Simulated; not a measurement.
# Angle-resolved view of bilayer VO2F, part 5 of 5

How far below the vacuum do the levels of bilayer VO2F lie, and where along the normal do they sit?

DFT, LDA+U, plane-wave PAW, default files, scalar-relativistic (the session's first sound run).

So far, ionisation potential, upper face (eV): step 3 (relaxation) 8.87; step 4 (layer-resolved bands, DOS and potential) 8.87.

## (6) With PBEsol

This step: DFT, PBEsol+U, plane-wave PAW, default files, scalar-relativistic.

System of this step: VO2F. The cell holds 8 atoms: 2 F, 4 O and 2 V. Cell: a = 3.106 Å, b = 3.860 Å, c = 22.500 Å, α = 90.0°, β = 90.0°, γ = 90.0°. It derives from VO2F. How the cell was made: sheets cut from a layered crystal; 2 sheets. Regions: L1, 1 atom (1 F); L2, 2 atoms (1 V and 1 O); L3, 1 atom (1 O); mid, 1 atom (1 F); rest, 3 atoms (2 O and 1 V). Vacuum lies along c.

The run is repeated with PBEsol on the same cell, to see how much the levels hang on the functional.

input.yaml reads:

```yaml
crystal:
  lattice:
    - [3.1064490635, 0.0, 0.0]
    - [0.0, 3.8601842179, 0.0]
    - [0.0, 0.0, 22.4998047541]
  atoms:
    - { symbol: F, position: [0.0, 0.1605407719, 0.6487779765] }
    - { symbol: O, position: [0.0, 0.6645433246, 0.5737655316] }
    - { symbol: V, position: [0.0, 0.0786417487, 0.5742111887], spin: 2.0 }
    - { symbol: O, position: [0.5, 0.1703092092, 0.5403013555] }
    - { symbol: F, position: [0.5, 0.6712276407, 0.458318564] }
    - { symbol: O, position: [0.5, 0.1717880203, 0.3843936023] }
    - { symbol: V, position: [0.5, 0.5860666702, 0.3839325626], spin: 2.0 }
    - { symbol: O, position: [0.0, 0.6756576433, 0.3497164989] }
magnetization:
  spin_polarized: true
kpoints:
  mp_grid: { grid: [8, 8, 1] }
scf:
  occupations: { method: fermi_dirac, width: 0.02 }
  n_extra_bands: 8
hamiltonian:
  xc: pbesol
  pseudopotentials: { kind: paw }
  hubbard: [{ species: V, l: d, u_eff: 3.25 }]
output:
  forces: true
  write_potential: true
  volumetric_format: []
  eigenstates:
    kpoints:
      - [0.5, 0.0, 0.0]
      - [0.46428571, 0.0, 0.0]
      - [0.42857143, 0.0, 0.0]
      - [0.39285714, 0.0, 0.0]
      - [0.35714286, 0.0, 0.0]
      - [0.32142857, 0.0, 0.0]
      # [... 40 more points ...]
      - [0.5, 0.1, 0.0]
      - [0.5, 0.05, 0.0]
    e_range: [-8.0, 6.0]
    unfold:
      supercell_matrix: [[1, 0, 0], [0, 1, 0], [0, 0, 1]]
      layers:
        axis: 3
        edges: [0.171937, 0.417948, 0.567379, 0.567479, 0.826557]
efield:
  axis: 3
  dipole_correction: true
```

Started as:

```
$ dft run input.yaml --threads 4 --pin off --max-ram 8192MiB --backend cpu --events-out ev --progress --plain --runs-dir out
```

Numbers of over 12 decimals in the logs are rounded to 6 here.

What it wrote:

```text
[...]
Crystal: 8 atoms, lattice volume = 269.806 Å³
Basis set: ecut = 420 eV, 5273 PW (Γ), exchange–correlation on 48×54×320 points (8 copies of the dense FFT grid, shifted against one another)
Bands: 40, of which v1, the nominal top of the filled ones, is band 32 counted from 1 (31 counted from 0)
Symmetry: 2 space group operations
k-points: 25 of 64 (time reversal used)
[...]
Starting moments: Σ|m| = 4 μB on 2 of 8 sites
[...]
SCF iter   1: F=—  HF=-9619.880037 eV  |F-HF|=—  |Δ(HF+E_count)|=         —  Δρ=1.02e-1 (↑1.02e-1 ↓6.16e-2)  dr2=5.38e1  dr2_m=5.35e0  M=0.000 μB ∫|m|=1.179 μB  β_m=0.30  ethr=3.10e-3  p=0.000 e·Å  D=3.09e-7 V/Å  ΔV_dip=-0.00 eV  dr2_dipole=7.36e-3  V_vac-E_F(+/−)=9.06/9.06 eV  ⟨swp⟩=6.8  Hψ=8127  notcnv=0
[...]
SCF iter  23: F=-9610.950879 eV  HF=-9610.950879 eV  |F-HF|=3.60e-10  |Δ(HF+E_count)|=  8.73e-11  Δρ=2.73e-7 (↑2.73e-7 ↓1.25e-7)  dr2=3.53e-10  dr2_m=3.54e-11  M=0.000 μB ∫|m|=0.000 μB  ethr=2.24e-12  p=-0.158 e·Å  D=-1.06e-1 V/Å  ΔV_dip=2.38 eV  dr2_dipole=1.41e-11  V_vac-E_F(+/−)=7.96/5.58 eV  ⟨swp⟩=4.9  Hψ=9550  notcnv=0
SCF 1 converged in 23 iterations: F = -9610.950879 eV  dr2 = 3.53e-10
[...]
SCF converged after 23 iterations
Magnetization: 0.0000 μB (32.0000 up, 32.0000 down)
Absolute magnetization: 0.0000 μB (∫|ρ↑−ρ↓|, with the PAW one-centre terms)
[...]
Per-site moments (μB) at R_I (Å): [(-6.049116865686777e-7, 0.704247), (-3.170799485440492e-6, 0.659393), (3.6216829461850942e-6, 0.659393), (-1.4652582926412502e-6, 0.728601), (1.938431599809299e-7, 0.703581), (2.2735489548258493e-6, 0.659681), (-2.557425872397284e-6, 0.659681), (8.919036766929372e-7, 0.729179)]
Free energy (F): -9610.950879 eV
[...]
Internal energy: -9610.950879 eV  (E = F + TS)
E sigma→0 (E₀):  -9610.950879 eV
Fermi energy:    -2.360911 eV
Dipole field:    D = -0.105661 V/Å  (p = -0.157545 e·Å, saw-weighted, corrected)
Work function:   Φ+ = 7.9618 eV   Φ− = 5.5844 eV
[...]
--- Forces (eV/Å), atoms counted from 1 ---
  atom   1  F      0.00000000     0.05343116     0.50351118
  atom   2  O      0.00000000    -0.22092622     0.04006319
  atom   3  V      0.00000000     0.07281641     0.01986284
  atom   4  O      0.00000000     0.09571442    -0.23352005
  atom   5  F      0.00000000     0.04662150     0.27623364
  atom   6  O      0.00000000    -0.22274149    -0.03459148
  atom   7  V      0.00000000     0.07527136    -0.17366476
  atom   8  O      0.00000000     0.09981281    -0.39789642
  max |Σ_I F_I| component: 1.88e-6 eV/Å
--- Band table (eV; the first three rows and the last of 50) ---
  k-point 0 ↑: bands = [... 28 lower, -5.0261, -4.6724, -4.3822, -3.8992, -1.5262, -0.9539, -0.4198, 0.1316, ... 4 higher]
  k-point 1 ↑: bands = [... 28 lower, -4.9851, -4.5902, -4.4177, -3.8580, -1.3906, -0.8686, -0.2850, 0.2165, ... 4 higher]
  k-point 2 ↑: bands = [... 28 lower, -4.8015, -4.5931, -4.4892, -3.6794, -1.0699, -0.6795, 0.0344, 0.4108, ... 4 higher]
  k-point 24 ↓: bands = [... 28 lower, -4.3666, -4.2391, -4.1475, -3.0505, -1.3432, -1.2698, -0.2315, -0.1903, ... 4 higher]
Occupation matrices written to <dir>
```

It took 71 s on 4 threads of Arm Neoverse V1, shared host; peak memory 1.2 GiB; 4.7 min of CPU time.

This step gave:

- free energy: -9610.9509 eV
- Fermi energy: -2.361 eV
- gap on the k-mesh: 1.218 eV
- ionisation potential, upper face: 8.581 eV
- upper vacuum level less the lowest empty level (Kohn–Sham affinity): 7.363 eV
- ionisation potential, lower face: 6.204 eV

A(k,E), total, spin up over k along the path and E. Zero: valence-band maximum.

Values in eV⁻¹, 12 rows by 16 columns, each cell a mean:
```
1.93 2.60 2.84 2.45 1.86 1.75 1.91 2.35 2.56 3.16 2.92 2.17 1.77 1.76 1.79 1.88
3.22 2.93 2.41 1.84 1.77 1.73 1.67 1.68 1.73 1.80 2.42 2.97 3.21 3.26 3.25 3.18
1.80 1.91 1.75 1.71 1.67 1.64 1.29 0.76 0.65 0.75 1.12 1.76 1.91 1.90 1.82 1.75
0.95 0.49 0.34 0.41 0.49 0.38 0.24 0.20 0.21 0.25 0.31 0.40 0.50 0.53 0.71 1.01
0.33 0.29 0.29 0.33 0.35 0.36 0.50 0.72 0.85 0.99 1.03 1.06 1.09 1.00 0.47 0.34
1.87 1.59 1.51 1.57 1.81 1.85 1.61 1.36 1.41 1.65 1.79 2.04 2.34 2.16 1.92 1.87
3.29 3.31 3.10 3.00 2.95 2.81 2.68 2.59 2.42 2.02 1.75 1.71 1.59 1.87 2.86 3.32
4.37 4.59 4.76 4.69 4.23 3.93 3.49 3.37 3.27 2.77 2.51 2.43 2.17 2.39 3.09 4.22
3.66 3.73 3.98 4.01 4.07 4.20 3.90 3.43 3.45 3.78 3.90 3.51 3.43 3.88 4.16 3.59
3.18 3.11 2.88 2.91 3.15 3.32 3.46 3.33 3.26 3.50 3.80 3.92 4.16 4.00 3.75 3.35
1.67 1.72 1.78 1.78 1.72 1.80 2.51 3.09 3.10 3.05 3.04 3.25 3.20 2.82 2.05 1.70
0.22 0.23 0.23 0.23 0.23 0.24 0.29 0.51 0.62 0.57 0.50 0.43 0.40 0.33 0.25 0.22
```
Columns: k along the path (Å⁻¹) from 0 to 3.65 (not evenly spaced); rows upwards: E (eV) from -7.08 to 4.11.

Peaks of A(k,E) at the labelled points: for each region the eleven nearest the zero at most, each over 6 % of that point's highest, and the highest may be left out; weight and spread sum the levels within three half widths or 0.3 eV, so near peaks share levels. Peaks of the spectral function, the first 40 of 111 rows:

| point | weight on | E (eV) | A (1/eV) | weight near the peak | rms spread of levels (eV) |
| --- | --- | --- | --- | --- | --- |
| X | total | -5.24 | 6.742 | 6 | 0.186 |
| X | total | -4.3 | 11.2 | 10 | 0.18 |
| X | total | -3.04 | 11.16 | 8 | 0.121 |
| X | total | -2.4 | 8.689 | 10 | 0.4 |
| X | total | -1.82 | 7.953 | 10 | 0.413 |
| X | total | -1.28 | 7.571 | 8 | 0.272 |
| X | total | 1.26 | 4.672 | 4 | 0.153 |
| X | total | 1.5 | 4.8 | 4 | 0.153 |
| X | total | 2.8 | 8.863 | 8 | 0.215 |
| X | total | 3.46 | 4.699 | 6 | 0.423 |
| X | total | 3.88 | 4.185 | 4 | 0.219 |
| X | top | -4.02 | 5.085 | 4.092 | 0.163 |
| X | top | -3.18 | 4.615 | 2.844 | 0.063 |
| X | top | -1.8 | 3.513 | 3.633 | 0.259 |
| X | top | -1.3 | 3.083 | 3.633 | 0.259 |
| X | top | 2.36 | 2.583 | 2.438 | 0.158 |
| X | top | 2.6 | 2.621 | 2.438 | 0.158 |
| X | top | 3.9 | 2.034 | 1.229 | 0.041 |
| X | middle | -5.28 | 3.96 | 3.304 | 0.163 |
| X | middle | -4.38 | 4.366 | 3.488 | 0.203 |
| X | middle | -3.08 | 2.717 | 1.705 | 0.093 |
| X | middle | -2.4 | 1.249 | 1.973 | 0.475 |
| X | middle | -1.82 | 3.528 | 4.307 | 0.282 |
| X | middle | -1.28 | 4.13 | 4.296 | 0.279 |
| X | middle | 1.52 | 0.644 | 0.389 | 0.148 |
| X | middle | 2.36 | 1.794 | 1.885 | 0.193 |
| X | middle | 2.62 | 1.965 | 1.885 | 0.193 |
| X | middle | 3.9 | 1.363 | 0.908 | 0.153 |
| Γ | total | -3.74 | 9.801 | 10 | 0.335 |
| Γ | total | -2.6 | 11.28 | 10 | 0.273 |
| Γ | total | -2.04 | 6.079 | 8 | 0.363 |
| Γ | total | -1.68 | 6.012 | 6 | 0.263 |
| Γ | total | -1.44 | 5.61 | 6 | 0.319 |
| Γ | total | -0.94 | 4.335 | 4 | 0.241 |
| Γ | total | 1.46 | 3.876 | 4 | 0.286 |
| Γ | total | 2.04 | 4.22 | 6 | 0.452 |
| Γ | total | 2.56 | 4.309 | 6 | 0.443 |
| Γ | total | 3.1 | 4.228 | 4 | 0.276 |
| Γ | total | 3.8 | 4.626 | 4 | 0.193 |
| Γ | top | -4.34 | 3.768 | 2.294 | 0.083 |

The planar mean, electrostatic potential oscillates, so the rows of the table below give means over windows of 1 Å about each position, cut where the curve ends. Its maxima inside the range that stand out by 2 % of the span (Å: eV): 9.7: 2.68, 11.1: 6.45, 13.9: 3.79, 17.6: 8.58. Its minima: 8.4: -10.6, 10.3: 0.996, 12.7: -9.63, 14.5: 2.17.

From the valence-band maximum. Planar mean, electrostatic potential against z; means over each step:

| z (Å) | planar mean, electrostatic potential (eV) |
| --- | --- |
| 0 | 7.11 |
| 1 | 6.40 |
| 2 | 6.20 |
| 3 | 6.20 |
| 4 | 6.20 |
| 5 | 6.20 |
| 6 | 6.17 |
| 7 | 4.66 |
| 8 | -6.18 |
| 9 | -6.35 |
| 10 | 1.67 |
| 11 | 5.05 |
| 12 | -1.57 |
| 13 | -7.89 |
| 14 | 2.27 |
| 15 | 5.13 |
| 16 | 8.50 |
| 17 | 8.58 |
| 18 | 8.58 |
| 19 | 8.58 |
| 20 | 8.58 |
| 21 | 8.57 |
| 22 | 7.98 |

Levels are drawn here with a half width of 0.2 eV, so heights of A(k,E) don't compare between steps with other widths.

The two runs compared:

| quantity | this run | base run | difference |
| --- | --- | --- | --- |
| ionisation potential, upper face (eV) | 8.5812 | 8.8748 | -0.294 |
| upper vacuum level less the lowest empty level (Kohn–Sham affinity) (eV) | 7.3627 | 7.7135 | -0.351 |
| gap on the k-mesh (eV) | 1.2185 | 1.1613 | 0.0572 |

The two runs differ clearly in the gap on the k-mesh: 1.22 eV against 1.16 eV.

No moment survives the cycle: this start ends non-magnetic.

## (7) What came out

```json
{
  "ionisation potential": "8.87 eV (upper face; lower face 6.50 eV)",
  "electron affinity (Kohn–Sham)": "7.71 eV (slab's lowest empty level against the upper vacuum)"
}
```

What this shows: The valence top of bilayer VO2F lies 8.87 eV (upper face; lower face 6.50 eV) below the vacuum and the lowest empty level 7.71 eV below the vacuum of the upper face. At 21.2 eV the valence spectrum has its highest listed peaks within 10.8 eV at 0.6 eV (O 2p), 1.5 eV (O 2p), 2.7 eV (O 2p), 4.3 eV (mixed, O 2p leading) and 5.5 eV (mixed, O 2p leading). At 1486.7 eV the valence spectrum has its highest listed peaks within 13 eV at 1.5 eV (mixed, O 2p leading), 2.0 eV (mixed, O 2p leading), 2.7 eV (mixed, F 2p leading), 4.3 eV (mixed, F 2p leading) and 5.5 eV (mixed, F 2p leading), and the deeper O 2s line at 16.7 eV is higher still. The shell named is the one with most of the intensity, cross sections included, not always the one with most states there. With PBEsol, the ionisation potential moves from 8.87 to 8.58 eV. The structure comes from a computed Materials Project entry, not from a measurement. The affinity uses the Kohn–Sham gap, which is too small, so the true affinity is lower and the true ionisation potential usually higher.

[Logs are printed without paths, hosts, clocks, repeated set-up lines and the standing remarks that a program may print on its own settings, such as how far it seeks lower states.]

[Hosts, paths, dates, database ids (printed as entryN), source tags and the programs' standing remarks are cut or masked in the printed files.]

[Maps of the electrostatic potential energy from the program leave out the sawtooth potential of an applied field or a dipole correction, so their vacuum need not be flat; work functions include it.]
